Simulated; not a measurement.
# LiLaO2 (P2_1/c): V_La, q = −3, part 2 of 2

One charge state (−3) of a vacancy in LiLaO2 (P2_1/c), run in a cell of 64 host atoms with 1 La taken out.

Plane-wave PAW DFT, PBEsol and r2SCAN; relaxation and single points of a defect supercell at fixed charge in a uniform background.

So far: Set-up; Geometry, PBEsol.

**3. Single point**

Level of this step: plane-wave PAW DFT, PBEsol; single point of a charged defect supercell on the structure relaxed with PBEsol.

The relaxed structure is kept and the sampling changed to a 2×2×2 shifted mesh. This run also reports how far each state near the gap is spread.

The sampling is now a 2×2×2 shifted mesh.

Contents of qm3.point/input.yaml:

```yaml
crystal:
  checkpoint: "../qm3.relax.run"
  host: checkpoint
total_charge: -3
basis:
  ecutwfc: 420
  xc_grid: 2
hamiltonian:
  xc: pbesol
kpoints:
  mp_grid: { grid: [2, 2, 2], shift: [0.5, 0.5, 0.5] }
scf:
  occupations: { method: fermi_dirac, width: 0.01 }
  max_iter: 80
output:
  forces: true
  eigenvalues: true
  charged_corrections:
    epsilon: [4.5, 4.58, 4.51]
    static_epsilon: [[20.94, 0.0, 1.74], [0.0, 19.87, 0.0], [1.74, 0.0, 23.55]]
    defect_position: [0.313469, 0.497877, 0.614032]
  eigenstates: { localisation: true }
  populations: true
checkpoint:
  read: "../qm3.relax.run"
  write: "../qm3.point.run"
  compress: false
  write_wavefunctions: false
  write_every: 100000
```

Command:

```sh
$ dft run input.yaml --threads 4 --pin off --max-ram 14131MiB --backend cpu --events-out ev --progress --plain --runs-dir out
```

Numbers of over 12 decimals in the logs are rounded to 6 here.

Output:

```text
[...]
crystal.checkpoint: the structure is that of <dir>, a `relax` run, at its step 10: its result, under pbesol at a charge of -3 e; 63 atoms read, 0 with a starting moment; crystal.structure_sha256 for this input is
La: projections on atomic orbitals take those of the free atom [Kr 4d10] 4f0 5s2 5p6 5d1 6s2, of charge +0.00 (hamiltonian.pseudopotentials.projection_atoms); the dataset's partial waves leave at most 1.9e-5 of an orbital's norm unspanned inside its sphere
[...]
Crystal: 63 atoms, lattice volume = 819.245 Å³
Basis set: ecut = 420 eV, 16015 PW (Γ), exchange–correlation on 150×128×150 points (8 copies of the dense FFT grid, shifted against one another)
Bands: 267, of which v1, the nominal top of the filled ones, is band 204 counted from 1 (203 counted from 0)
Symmetry: 1 space group operations
[...]
k-points: 4 of 8 (time reversal used)
[...]
SCF iter   6: F=-113679.916852 eV  HF=-113679.916852 eV  |F-HF|=3.67e-9  |Δ(HF+E_count)|=   2.79e-8  Δρ=7.94e-7  dr2=8.46e-9  ethr=2.45e-11  ⟨swp⟩=15.0  Hψ=4039  notcnv=0
SCF 1 converged in 6 iterations: F = -113679.916852 eV  dr2 = 8.46e-9
[...]
SCF converged after 6 iterations
Free energy (F): -113679.916852 eV
[...]
Internal energy: -113679.916852 eV  (E = F + TS)
E sigma→0 (E₀):  -113679.916852 eV
Fermi energy:    10.043836 eV
[...]
--- Forces (eV/Å), atoms counted from 1 ---
  atom   1  Li     0.00009982     0.00157763     0.00273616
  atom   2  Li     0.00218039     0.00496447    -0.00522717
  [... 4 atoms left out ...]
  atom   7  Li     0.00330766     0.00143018     0.00014692
  [... 25 atoms left out ...]
  atom  33  O      0.00679064    -0.01690104     0.00250223
  [... 5 atoms left out ...]
  atom  39  O     -0.00881219    -0.00450334     0.01132062
  atom  40  O      0.00318869     0.01469743    -0.00691062
  [... 4 atoms left out ...]
  atom  45  O     -0.00444673     0.00183715     0.01015551
  [... 2 atoms left out ...]
  atom  48  O     -0.01368086     0.00365526     0.00176866
  [... 7 atoms left out ...]
  atom  56  O     -0.00380860     0.00034096     0.00292343
  [... 3 atoms left out ...]
  atom  60  O     -0.00237730     0.00149842    -0.00380313
  [... 3 atoms left out ...]
  max |Σ_I F_I| component: 8.71e-6 eV/Å
--- Charged-cell corrections in eV (Makov–Payne, q = -3.000 e, ε = [4.500, 4.580, 4.510] of the electrons, [[20.940, 0.000, 1.740], [0.000, 19.870, 0.000], [1.740, 0.000, 23.550]] with the ions) ---
[...]
F Makov-Payne    = n/a  (the rows are of the electrons' constant alone; dft place-levels tells what screens the charge)
[...]
--- Band table (eV) ---
[...]
[... further k-points left out ...]
--- Löwdin populations: 63 sites ---
  site symbol       q [e]
     0     Li      2.2612
     1     Li      2.2553
  [... 4 atoms left out ...]
     6     Li      2.2450
  [... 25 atoms left out ...]
    32      O      6.7287
  [... 5 atoms left out ...]
    38      O      6.7284
    39      O      6.7132
  [... 4 atoms left out ...]
    44      O      6.7345
  [... 2 atoms left out ...]
    47      O      6.8510
  [... 7 atoms left out ...]
    55      O      6.8086
  [... 3 atoms left out ...]
    59      O      6.7951
  [... 3 atoms left out ...]
  spilling = 0.004792 (of n_electrons = 408.000000)
```

The job ended after 69 s (4 threads of Arm Neoverse V1, shared host; peak memory 4.1 GiB; 4.5 min of CPU time).

The column dr2 measures how far the density is from self-consistency, as an energy; F and HF (Harris–Foulkes) agree once it is small.

Under PBEsol at a 2×2×2 shifted mesh the largest force component on this structure is 0.02 eV/Å.

From eigenstates.tsv, first k-point; energies on the run's zero. The participation number counts the atoms that a state is spread over, of 63; bands count from 0.

```
spin  band  energy (eV)  occupation  participation  largest share on  share
both   198        7.794        2.00           31.0               O48   0.07
both   199        7.837        2.00           28.6               O48   0.09
both   200        7.875        2.00           25.1               O45   0.09
both   201        7.911        2.00           20.4               O60   0.13
both   202        7.978        2.00           25.7               O45   0.10
both   203        8.009        2.00           27.8               O61   0.08
both   204       12.088        0.00           34.6              La24   0.07
both   205       12.144        0.00           35.6              La29   0.06
both   206       12.189        0.00           34.6              La26   0.07
both   207       12.255        0.00           33.1              La30   0.07
both   208       12.313        0.00           33.2              La21   0.06
```

Under PBEsol at the first k-point of a 2×2×2 shifted mesh, the highest filled state is spread over 28 of 63 atoms, and the lowest empty one, 4.08 eV above it, is spread over 35 of 63 atoms.

Löwdin populations of the atoms near the centre, and their excess over far atoms of the same element, which can also hold differences between inequivalent host sites (the log counts sites from 0):

```
atom  distance from the centre (Å)  electrons  excess
 Li7                          1.73      2.245  -0.021
 O60                          2.60      6.795   0.084
 Li1                          2.61      2.261  -0.005
 O56                          2.63      6.809   0.098
 O45                          2.63      6.734   0.024
 O40                          2.65      6.713   0.002
 O39                          2.69      6.728   0.018
 O33                          2.72      6.729   0.018
```

**4. Levels and charges at this geometry, r2SCAN**

r2SCAN on the same structure is run to see how far the result rests on the functional, though not on the errors that semilocal functionals share; the sampling changes too, to one point at (¼, ¼, ¼), so differences hold both changes. This run also reports how far each state near the gap is spread.

The sampling is now one point at (¼, ¼, ¼).

qm3.r2scan/input.yaml, as its differences from qm3.point/input.yaml of step 3:

```diff
@@ -5,8 +5,8 @@
 basis:
-  ecutwfc: 420
+  ecutwfc: 500
   xc_grid: 2
 hamiltonian:
-  xc: pbesol
+  xc: r2scan
 kpoints:
-  mp_grid: { grid: [2, 2, 2], shift: [0.5, 0.5, 0.5] }
+  mp_grid: { grid: [1, 1, 1], shift: [0.25, 0.25, 0.25] }
 scf:
@@ -24,4 +24,3 @@
 checkpoint:
-  read: "../qm3.relax.run"
-  write: "../qm3.point.run"
+  write: "../qm3.r2scan.run"
   compress: false
```

Output:

```text
[...]
Crystal: 63 atoms, lattice volume = 819.245 Å³
Basis set: ecut = 500 eV, 20857 PW (Γ), exchange–correlation on 162×144×162 points (8 copies of the dense FFT grid, shifted against one another)
Bands: 267, of which v1, the nominal top of the filled ones, is band 204 counted from 1 (203 counted from 0)
Symmetry: 1 space group operations
[...]
k-points: 1
[...]
SCF iter   1: F=—  HF=-115519.774324 eV  |F-HF|=—  |Δ(HF+E_count)|=         —  Δρ=1.11e-2  dr2=1.37e0  dr2_τ=1.78e0  ethr=1.77e-3  ⟨swp⟩=8.0  Hψ=1084  notcnv=0  defer=44
[...]
SCF iter  10: F=-115521.764638 eV  HF=-115521.764638 eV  |F-HF|=2.34e-8  |Δ(HF+E_count)|=   1.19e-7  Δρ=1.74e-6  dr2=4.10e-8  dr2_τ=2.06e-9  ethr=2.45e-11  ⟨swp⟩=16.0  Hψ=1887  notcnv=0
SCF 1 converged in 10 iterations: F = -115521.764638 eV  dr2 = 4.10e-8
[...]
SCF converged after 10 iterations
[...]
atom  39  O     -0.16262816    -0.11696218    -0.09629194
  atom  40  O     -0.18775557    -0.08077562     0.02568528
  [... 4 atoms left out ...]
  atom  45  O      0.09005895     0.08065236    -0.03326836
  [... 2 atoms left out ...]
  atom  48  O      0.02741862     0.08169610    -0.04213513
  [... 7 atoms left out ...]
  atom  56  O      0.13741008    -0.14356855     0.13500933
  [... 3 atoms left out ...]
  atom  60  O      0.10319417     0.09413591    -0.19051254
  [... 3 atoms left out ...]
  max |Σ_I F_I| component: 8.71e-4 eV/Å
[...]
--- Band table (eV) ---
[...]
--- Löwdin populations: 63 sites ---
  site symbol       q [e]
     0     Li      2.2492
     1     Li      2.2434
[...]
6     Li      2.2358
[...]
32      O      6.7918
[...]
38      O      6.7905
    39      O      6.7752
[...]
44      O      6.7977
  [... 2 atoms left out ...]
    47      O      6.9109
  [... 7 atoms left out ...]
    55      O      6.8665
  [... 3 atoms left out ...]
    59      O      6.8550
  [... 3 atoms left out ...]
  spilling = 0.004629 (of n_electrons = 408.000000)
[key lines of the parts left out:]
Free energy (F): -115521.764638 eV
Fermi energy:    10.178152 eV
```

Elapsed: 37 s, on 4 threads; peak memory 2.1 GiB; 2.4 min of CPU time.

Under r2SCAN at one point at (¼, ¼, ¼) the largest force component on this structure is 0.19 eV/Å, so it isn't at rest in these settings.

Under r2SCAN at one point at (¼, ¼, ¼), the highest filled state is spread over 27 of 63 atoms, and the lowest empty one, 4.63 eV above it, is spread over 34 of 63 atoms.

From the caveats of place-levels on the PBEsol run of this state at a 2×2×2 shifted mesh, each cut to its opening words:

- charge −3: it parts from the run at its places by a charge that spreads by about 3.4 Å along one vector (1.3 Å or more is wide), by its potential at epsilon [4.5, 4.58, [...]
- charge −3: its displacements don't fall off away from the defect: farther atoms stand 0.047 Å off the host's places

**5. What came out**

```json
{
  "charge": "−3",
  "total moment": "none, the run has no spin polarisation",
  "energy gained in the first finished relaxation of this state as set up": "4.12 eV, from the randomly displaced start",
  "largest displacement from the ideal sites (PBEsol)": "1.03 Å",
  "atoms nearest to the centre (PBEsol)": "Li 1.73, O 2.60, Li 2.61, O 2.63, O 2.63, O 2.65, O 2.69 Å",
  "highest filled state at the first k-point (PBEsol, 2×2×2 shifted mesh)": "spread over 28 of 63 atoms",
  "lowest empty state at the first k-point (PBEsol, 2×2×2 shifted mesh)": "4.08 eV above it, spread over 35 of 63 atoms",
  "highest filled state at the first k-point (r2SCAN, one point at (¼, ¼, ¼))": "spread over 27 of 63 atoms",
  "lowest empty state at the first k-point (r2SCAN, one point at (¼, ¼, ¼))": "4.63 eV above it, spread over 34 of 63 atoms"
}
```

In words: At charge −3 the cell relaxes by 4.12 eV from its start (a figure that depends in part on that start) in its first finished relaxation; after the last one (PBEsol) atoms stand up to 1.03 Å from the ideal sites; at the first k-point (PBEsol, 2×2×2 shifted mesh) the highest filled state is spread over 28 of 63 atoms and the lowest empty one lies 4.08 eV above it. place-levels (PBEsol) holds charge −3 at 0 μB, and puts (−2/−3) at 0.31 eV above the valence top, with a gap of 3.74 eV. The energy fell by 4.121 eV from the randomly displaced start; against the sites as typed, Li7 ends farthest off, by 1.03 Å. Against a neutral run at the same places, place-levels reads the difference in charge as wide (3.38 Å where it is widest against the cell, wide from 1.27 Å); the carrier so read can be that of either run. Limits (PBEsol results): PBEsol makes the gap too small and tends to spread out bound carriers; spin–orbit coupling, which can matter with heavy atoms, is left out.

[Logs are printed without paths, hosts, clocks, repeated set-up lines and the standing remarks that a program may print on its own settings, such as how far it seeks lower states.]

[Hosts, paths, dates, database ids (printed as entryN), source tags and the programs' standing remarks are cut or masked in the printed files.]

[A defect's name tells the site on which it was built; relaxed atoms can leave that site.]

[For some hosts the program warned that the k-mesh of the response run may be too coarse for force constants and the static dielectric constant; such warnings are not shown here.]
